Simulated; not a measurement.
# Electron–phonon renormalisation of the gap of CaO (Lime), part 2 of 5

How does the gap of CaO (Lime) change when the atoms vibrate?

DFT PBE, scalar-relativistic, plane waves, PAW; PAW set soft_1.

So far, gap on the ground-state mesh (eV): step 2 (run at the given cell) 3.66; step 3 (smearing width 0.01 eV, other band count) 3.66.

## 4. Zone-centre phonons and dielectric response

Polar scattering is set by the two dielectric constants and the longitudinal optical modes, which linear response at the zone centre gives.

Input file input.yaml:

```yaml
crystal:
  lattice:
    - [0.0, 2.4065, 2.4065]
    - [2.4065, 0.0, 2.4065]
    - [2.4065, 2.4065, 0.0]
  atoms:
    - { symbol: Ca, position: [0.0, 0.0, 0.0] }
    - { symbol: O, position: [0.5, 0.5, 0.5] }
kpoints:
  mp_grid: { grid: [8, 8, 8] }
hamiltonian:
  xc: pbe
  pseudopotentials: { kind: paw, paw: { folder: soft_1 } }
scf:
  occupations: { method: fixed }
output:
  eigenvalues: true
phonons:
  method: dfpt
  dielectric: true
  rigid_motions: translations
```

The run is started by

```
> dft run input.yaml --threads 4 --pin off --max-ram 10240MiB --backend cpu --events-out ev --progress --plain --runs-dir out
```

Numbers of over 12 decimals in the logs are rounded to 6 here.

The log of the run:

```text
[...]
Crystal: 2 atoms, lattice volume = 27.873 Å³
Basis set: ecut = 420 eV, 537 PW (Γ), exchange–correlation on 48×48×48 points (8 copies of the dense FFT grid, shifted against one another)
Bands: 12, of which v1, the nominal top of the filled ones, is band 8 counted from 1 (7 counted from 0)
Symmetry: 48 space group operations
k-points: 59 of 512 (irreducible under 8 space group operations, time reversal used)
[...]
SCF iter   1: F=—  HF=-2388.329287 eV  |F-HF|=—  |Δ(HF+E_count)|=         —  Δρ=1.02e-1  dr2=2.68e0  ethr=3.10e-3  ⟨swp⟩=4.2  Hψ=4154  notcnv=0  defer=4
[...]
SCF iter   8: F=-2387.727508 eV  HF=-2387.727508 eV  |F-HF|=7.41e-11  |Δ(HF+E_count)|=   3.37e-9  Δρ=4.80e-7  dr2=3.39e-11  ethr=1.00e-12  ⟨swp⟩=6.8  Hψ=5191  notcnv=0
SCF 1 converged in 8 iterations: F = -2387.727508 eV  dr2 = 3.39e-11
[...]
DFPT response loops at Γ: preconditioner auto → none (the input reference at scf.mixing.eps_inf says where Resta's filter doesn't serve); β = 0.50; Broyden in place of MSR1
── the response to a field inside a basis, on 8×8×8 k-points: an SCF that follows is theirs, and a resumed run solves both again ──
Bands: 9, of which v1, the nominal top of the filled ones, is band 8 counted from 1 (7 counted from 0)
k-points: 60 of 512 (irreducible under 12 space group operations)
[...]
Eigensolver: Dense (60 Hₖ)
SCF iter   1: F=—  HF=-2387.727427 eV  |F-HF|=—  |Δ(HF+E_count)|=         —  Δρ=3.08e-4  dr2=4.25e-6  ethr=1.00e-1
[...]
SCF iter   4: F=-2387.727432 eV  HF=-2387.727432 eV  |F-HF|=7.09e-9  |Δ(HF+E_count)|=   9.05e-8  Δρ=8.36e-6  dr2=5.72e-9  ethr=7.48e-9
SCF 1 converged in 4 iterations: F = -2387.727432 eV  dr2 = 5.72e-9
[...]
SCF converged after 8 iterations
Free energy (F): -2387.727508 eV
[...]
Internal energy: -2387.727508 eV  (E = F + TS)
E sigma→0 (E₀):  -2387.727508 eV
Fermi energy:    7.656926 eV
[...]
--- Band table (eV; the first three rows and the last of 59) ---
  k-point 0: bands = [... 4 lower, -7.8510, 7.6569, 7.6569, 7.6569, 12.3539, 13.8839, 13.8839, 13.8839]
  k-point 1: bands = [... 4 lower, -7.6361, 7.1266, 7.4498, 7.4498, 13.0353, 13.8427, 14.1451, 14.1451]
  k-point 2: bands = [... 4 lower, -7.1976, 6.1348, 7.0053, 7.0053, 13.9068, 14.4910, 14.8304, 14.8304]
  k-point 58: bands = [... 4 lower, -7.2393, 6.3845, 6.6008, 6.6008, 13.9658, 13.9658, 16.0172, 17.1673]
--- Phonons (Γ-DFPT): 2 representative perturbations + reference, on 59 of 512 k-points (Σ response iterations 7) ---
  k mesh reduced under 8 symmetry operations, with k and −k counted as one. Each operation leaves every solved perturbation unchanged. A smaller set is not considered because the run solves the response to a homogeneous field
  ASR residual: 2.756e-4 → 0.000e0 eV/Å²; symmetrization residual: 1.679e-7 eV/Å²
  ASR residual per site (eV/Å²): 1.66e-4 2.76e-4
  Γ frequencies (cm⁻¹): 0.00 0.00 0.00 263.01 263.01 263.01
  ε∞ (high-frequency dielectric tensor):
        3.790580     0.000000     0.000000
        0.000000     3.790580     0.000000
        0.000000     0.000000     3.790580
  ε⁰ (static dielectric tensor: ions relaxed, cell fixed):
       16.168284    -0.000000    -0.000000
       -0.000000    16.168284     0.000000
       -0.000000     0.000000    16.168284
  ε⁰ − ε∞ (ionic part):
       12.377704    -0.000000    -0.000000
       -0.000000    12.377704     0.000000
       -0.000000     0.000000    12.377704
  softest optical mode at Γ: 263.01 cm⁻¹; the repairs (sum rule, projections) moved no ω² at Γ by more than (2.17 cm⁻¹)²
  Born effective charges Z* (e; rows j = field, columns β = displacement):
    site 0:
         2.35498   -0.00000   -0.00000
         0.00000    2.35498    0.00000
        -0.00000   -0.00000    2.35498
    site 1:
        -2.35498    0.00000    0.00000
        -0.00000   -2.35498   -0.00000
         0.00000    0.00000   -2.35498
  Z* charge neutrality: 8.061e-4 e pre-enforcement
  solved inside a basis spanned on kpoints, on 8×8×8 k-points, its susceptibility summed on 12×12×12: ε∞ is read to err by 8.9e-3, Z* by 1.1e-2 e (field_mesh: kpoints solves on kpoints); Z* is corrected for what the basis lacks
  optical modes at Γ without the LO–TO term, one row a degenerate level:
      ω (cm⁻¹)  modes    IR ((D/Å)²/amu)
        263.01      3            33.5695
  optical modes at Γ + LO–TO along q̂ = [1.0000, 0.0000, 0.0000]:
      ω (cm⁻¹)  modes    IR ((D/Å)²/amu)
        263.01      2            22.3797
        543.20      1            11.1898
  optical modes at Γ + LO–TO along q̂ = [0.0000, 1.0000, 0.0000]:
      ω (cm⁻¹)  modes    IR ((D/Å)²/amu)
        263.01      2            22.3797
        543.20      1            11.1898
  optical modes at Γ + LO–TO along q̂ = [0.0000, 0.0000, 1.0000]:
      ω (cm⁻¹)  modes    IR ((D/Å)²/amu)
        263.01      2            22.3797
        543.20      1            11.1898
```

Elapsed: 5.4 s, on 4 threads of Arm Neoverse V2, shared host; peak memory 0.38 GiB; 19 s of CPU time.

This step gave:

```
CBM k         : -0.5, 0, -0.5
Γ frequencies : 0, 0, 0, 263.0, 263.0, 263.0 cm⁻¹ (negative: imaginary), no LO-TO term
point group   : m-3m
```

ε∞:

```
3.79 0.00 0.00
0.00 3.79 0.00
0.00 0.00 3.79
```

ε₀ (ions relaxed, fixed cell):

```
16.17  0.00  0.00
 0.00 16.17  0.00
 0.00  0.00 16.17
```

Born charge (rows field, columns displacement) (e), principal values of the symmetric part by kind of site:

| atom | atoms with these values | low | middle | high | mean |
| --- | --- | --- | --- | --- | --- |
| Ca1 | 1 | 2.35 | 2.35 | 2.35 | 2.35 |
| O2 | 1 | -2.35 | -2.35 | -2.35 | -2.35 |

In full for O2:

```
-2.35  0.00  0.00
 0.00 -2.35  0.00
 0.00  0.00 -2.35
```

Transverse modes. Lines of the infrared spectrum (strongest = 100):

| position (cm⁻¹) | label | IR intensity ((D/A)^2/amu), degenerate modes summed, relative |
| --- | --- | --- |
| 263 | T1u | 100 |

No LO-TO term; unit eigenvectors of the mass-weighted matrix. The modes at Γ (shares of kinetic energy by element, %):

| mode | frequency (cm⁻¹) | symmetry | Ca % | O % |
| --- | --- | --- | --- | --- |
| 1 | 0.0 | T1u | 71 | 29 |
| 2 | 0.0 | T1u | 71 | 29 |
| 3 | 0.0 | T1u | 71 | 29 |
| 4 | 263.0 | T1u | 29 | 71 |
| 5 | 263.0 | T1u | 29 | 71 |
| 6 | 263.0 | T1u | 29 | 71 |

Displacements in mode 6 (263.0 cm⁻¹), the largest set to 1:
```
Ca1  0.00  0.00 -0.40
O2   0.00  0.00  1.00
```

The ions raise the dielectric constant from 3.79 to 16.2, as means over the axes. At Γ itself the modes leave out the LO-TO term; with it the longitudinal polar modes lie above their transverse partners.

## 5. Phonons

input.yaml, the sections that differ from step 4:

```yaml
kpoints:
  mp_grid: { grid: [9, 9, 9] }
phonons:
  method: dfpt
  qmesh: [3, 3, 3]
  temperatures: { t_max: 1000, t_step: 50 }
  qpath:
    path:
      - [[0.0, 0.0, 0.0], [0.5, 0.0, 0.5], [0.625, 0.25, 0.625]]
      - [[0.375, 0.375, 0.75], [0.0, 0.0, 0.0], [0.5, 0.5, 0.5], [0.5, 0.25, 0.75], [0.5, 0.0, 0.5]]
    npoints: 10
# crystal, hamiltonian, scf, output: as in step 4
```

The log of the run:

```text
[...]
Crystal: 2 atoms, lattice volume = 27.873 Å³
Basis set: ecut = 420 eV, 537 PW (Γ), exchange–correlation on 48×48×48 points (8 copies of the dense FFT grid, shifted against one another)
Bands: 12, of which v1, the nominal top of the filled ones, is band 8 counted from 1 (7 counted from 0)
Symmetry: 48 space group operations
k-points: 35 of 729
[...]
SCF iter   1: F=—  HF=-2388.329334 eV  |F-HF|=—  |Δ(HF+E_count)|=         —  Δρ=1.02e-1  dr2=2.67e0  ethr=3.10e-3  ⟨swp⟩=4.2  Hψ=2451  notcnv=0  defer=6
[...]
SCF iter   9: F=-2387.727450 eV  HF=-2387.727450 eV  |F-HF|=4.55e-13  |Δ(HF+E_count)|=  8.87e-11  Δρ=4.12e-8  dr2=2.38e-13  ethr=1.00e-12  ⟨swp⟩=7.1  Hψ=2580  notcnv=0
SCF 1 converged in 9 iterations: F = -2387.727450 eV  dr2 = 2.38e-13
[...]
k-points: 75 of 729 (irreducible under 8 space group operations, time reversal used)
[...]
SCF iter   3: F=-2387.727450 eV  HF=-2387.727450 eV  |F-HF|=1.82e-12  |Δ(HF+E_count)|=  5.73e-11  Δρ=3.28e-7  dr2=9.05e-12  ethr=1.00e-12  ⟨swp⟩=3.1  Hψ=4392  notcnv=0
SCF 2 converged in 3 iterations: F = -2387.727450 eV  dr2 = 9.05e-12
[...]
SCF converged after 9 iterations
Free energy (F): -2387.727450 eV
[...]
Internal energy: -2387.727450 eV  (E = F + TS)
E sigma→0 (E₀):  -2387.727450 eV
Fermi energy:    7.656900 eV
[...]
--- Band table (eV; the first three rows and the last of 35) ---
  k-point 0: bands = [... 4 lower, -7.8511, 7.6569, 7.6569, 7.6569, 12.3539, 13.8839, 13.8839, 13.8839]
  k-point 1: bands = [... 4 lower, -7.6773, 7.2250, 7.4902, 7.4902, 12.9065, 13.8457, 14.0917, 14.0917]
  k-point 2: bands = [... 4 lower, -7.2976, 6.3542, 7.1082, 7.1082, 13.8350, 14.1808, 14.6536, 14.6536]
  k-point 34: bands = [... 4 lower, -7.2171, 6.2538, 6.5967, 6.6810, 13.5566, 14.4687, 16.0651, 17.0568]
--- Phonons (Γ-DFPT): 2 representative perturbations + reference (Σ response iterations 8) ---
  ASR residual: 2.080e-5 → 0.000e0 eV/Å²; symmetrization residual: 4.140e-7 eV/Å²
  ASR residual per site (eV/Å²): 9.89e-6 2.08e-5
  Γ frequencies (cm⁻¹): 0.00 0.00 0.00 263.03 263.03 263.03
  Unit cell's response to a homogeneous field, on a k mesh of 9×9×9: 1 representative field direction (Σ response iterations 7)
  ε∞ (high-frequency dielectric tensor):
        3.790084    -0.000000     0.000000
        0.000000     3.790084    -0.000000
        0.000000     0.000000     3.790084
  ε⁰ (static dielectric tensor): not given — the deck does not say what the cell's rigid motions are, and on a molecule in a box or a wire the rigid rotations would enter the sum over the modes at Γ. For a crystal or a slab, whose only rigid motions are the translations, set phonons.rigid_motions: translations.
  Born effective charges Z* (e; rows j = field, columns β = displacement):
    site 0:
         2.35522    0.00000   -0.00000
         0.00000    2.35522    0.00000
         0.00000   -0.00000    2.35522
    site 1:
        -2.35522   -0.00000    0.00000
        -0.00000   -2.35522   -0.00000
         0.00000    0.00000   -2.35522
  Z* charge neutrality: 2.472e-6 e pre-enforcement
  k-mesh period / interband length: 30.6 Å / 1.38 Å = 22.14 at k = (0.0000, 0.0000, 0.0000), direct gap 4.697 eV — 14 or more, which is no proof of convergence
  optical modes at Γ without the LO–TO term, one row a degenerate level:
      ω (cm⁻¹)  modes    IR ((D/Å)²/amu)
        263.03      3            33.5763
  optical modes at Γ + LO–TO along q̂ = [1.0000, 0.0000, 0.0000]:
      ω (cm⁻¹)  modes    IR ((D/Å)²/amu)
        263.03      2            22.3842
        543.27      1            11.1921
  optical modes at Γ + LO–TO along q̂ = [0.0000, 1.0000, 0.0000]:
      ω (cm⁻¹)  modes    IR ((D/Å)²/amu)
        263.03      2            22.3842
        543.27      1            11.1921
  optical modes at Γ + LO–TO along q̂ = [0.0000, 0.0000, 1.0000]:
      ω (cm⁻¹)  modes    IR ((D/Å)²/amu)
        263.03      2            22.3842
        543.27      1            11.1921
--- Phonons (arbitrary-q DFPT): 4 irreducible q on the 3×3×3 mesh ---
  q = [0.0000, 0.0000, 0.0000] (star 1, of the zone-centre solve; hermiticity 2.85e-7, symmetrization 1.07e-13): -0.00 0.00 0.00 263.03 263.03 263.03
  q = [0.0000, 0.0000, 0.3333] (star 8, 2 solved perturbations on 405 of 729 k-point pairs; hermiticity 1.40e-7, symmetrization 4.07e-9): 151.11 151.11 290.05 290.05 292.41 500.95
  q = [0.0000, 0.3333, 0.3333] (star 6, 4 solved perturbations in 720 linear systems a pass and spin channel, the states on 225 of 729 k-point pairs; hermiticity 5.99e-8, symmetrization 1.22e-8): 173.88 173.88 263.27 285.94 285.94 436.54
[...]
sum rule: each row above includes the acoustic sum rule's correction from the zone centre's row sums; it moved no ω² by more than (0.59 cm⁻¹)²
  mesh force constants: q→R imaginary residual 0.00e0; ASR residual 2.080e-5 → 0.000e0 eV/Å²; symmetrization residual 5.329e-15 eV/Å²
  interpolated dispersion: 63 rows × 6 modes
  density of states and harmonic sums: on the 24×24×24 q-mesh, interpolated from the force constants of a 3×3×3 supercell (with the dipole–dipole term)
  largest difference from the sums on the solved wave vectors: F 1.89e-2 eV, S 2.86e-5 and C_V 9.44e-6 eV/K
  zero-point energy: 0.104994 eV/cell   skipped modes (ω ≤ 0): 3   left out of the sums: 3.62e-5 of the cell's modes: C_V's classical limit lies that fraction below 3 k_B per atom; for a crystal, a wire or a layer, F and S can be off by more, and a phonons.interpolated_qmesh denser along its periods is the remedy for the sampling
```

Run time: 18 s. Hardware: 4 threads; peak memory 0.61 GiB.

Numbers from this step:

- energy per atom: -1193.8637 eV
- CBM k: 0, 0.4444, 0.4444
- ε static absent: rigid_motions_undeclared
- lowest on path: 0 cm⁻¹
- zero point energy: 0.1050 eV/cell
- unstable on mesh: no
- share imaginary: 0
- highest frequency: 542.2 cm⁻¹
- mean frequency: 282.3 cm⁻¹
- Debye temperature moment2: 553 K, from the second moment of the spectrum
- log mean frequency: 265.5 cm⁻¹
- gap on the ground-state mesh: 3.712 eV
- direct gap on the ground-state mesh: 4.087 eV

LO-TO term included. Phonon branches along the path, in cm⁻¹:

| point | branch 1 | branch 2 | branch 3 | branch 4 | branch 5 | branch 6 |
| --- | --- | --- | --- | --- | --- | --- |
| Γ | 0 | 0 | 0 | 263 | 263 | 543 |
| halfway | 141 | 141 | 229 | 280 | 280 | 483 |
| X | 198 | 198 | 281 | 293 | 293 | 376 |
| halfway | 198 | 220 | 279 | 295 | 315 | 371 |
| U | 196 | 264 | 270 | 298 | 357 | 363 |
| jump to K | 196 | 264 | 270 | 298 | 357 | 363 |
| halfway | 139 | 168 | 252 | 281 | 292 | 496 |
| Γ | 0 | 0 | 0 | 263 | 263 | 543 |
| halfway | 123 | 123 | 227 | 278 | 278 | 518 |
| L | 174 | 174 | 304 | 304 | 366 | 471 |
| halfway | 190 | 220 | 303 | 314 | 335 | 426 |
| W | 233 | 256 | 256 | 339 | 339 | 345 |
| halfway | 216 | 220 | 276 | 308 | 320 | 366 |
| X | 198 | 198 | 281 | 293 | 293 | 376 |

The phonon branches as a text plot (rows in cm⁻¹):

```
    532 |****                     **********
    509 |    **                  *          **
    487 |      *               **             ***
    464 |       *                                ****
    441 |                    **                      *
    419 |        *          *                         **
    396 |         **       *                            *
    374 |           ***** *                      **           ***
    351 |                ***                    *  ***   *****
    328 |               *   *                  *      ********
    306 |             **********              ***********    ****
    283 |   ************** * *******       ****         *    ****
    260 |***    **       ***    * *********  *           ****
    238 |      *        *   ***             *          *******
    215 |              *         *                   ** *    **
    192 |    **   ***********  *           *       *****       **
    170 |       **           ** * **           ******
    147 |   *  *               **         *  **
    125 |    **                  *  *       *
    102 |  *                      **     * *
     79 |   *                             *
     57 | **                        **  **
     34 | *                          *  *
     11 |*                            **
         Γ           X  U|K            Γ         L        W     X
```

Tetrahedra on 24 24 24, mean over bins of 5 cm⁻¹. The phonon density of states by wavenumber; read off at these points:

wavenumber (cm⁻¹), phonon density of states (1/cm⁻¹/cell) and a bar:
```
        2     0.0000 
       18     0.0001 
       32     0.0003 
       48     0.0006 
       62     0.0010 
       78     0.0016 #
       92     0.0023 #
      102     0.0029 #
      118     0.0041 ##
      132     0.0059 ##
      148     0.0085 ###
      162     0.0132 #####
      178     0.0257 ##########
      192     0.0280 ###########
      198     0.0302 ############
      208     0.0187 #######
      222     0.0136 #####
      238     0.0113 ####
      252     0.0094 ####
      268     0.0150 ######
      278     0.0442 #################
      292     0.0567 ######################
      298     0.0772 ##############################
      308     0.0430 #################
      322     0.0145 ######
      338     0.0180 #######
      352     0.0036 #
      368     0.0049 ##
      382     0.0058 ##
      398     0.0058 ##
      412     0.0061 ##
      428     0.0065 ###
      442     0.0069 ###
      452     0.0072 ###
      468     0.0076 ###
      482     0.0058 ##
      498     0.0048 ##
      512     0.0038 #
      528     0.0027 #
      542     0.0004
```

The highest branch reaches 543 cm⁻¹ on this path, at Γ. No branch goes imaginary on this path.

[end of part 2 of 5]

[Launcher and loader lines and one remark on files are left out of these logs.]

[Logs are printed without paths, hosts, clocks, repeated set-up lines and the standing remarks that a program may print on its own settings, such as how far it seeks lower states.]

[Hosts, paths, dates, database ids (printed as entryN), source tags and the programs' standing remarks are cut or masked in the printed files.]
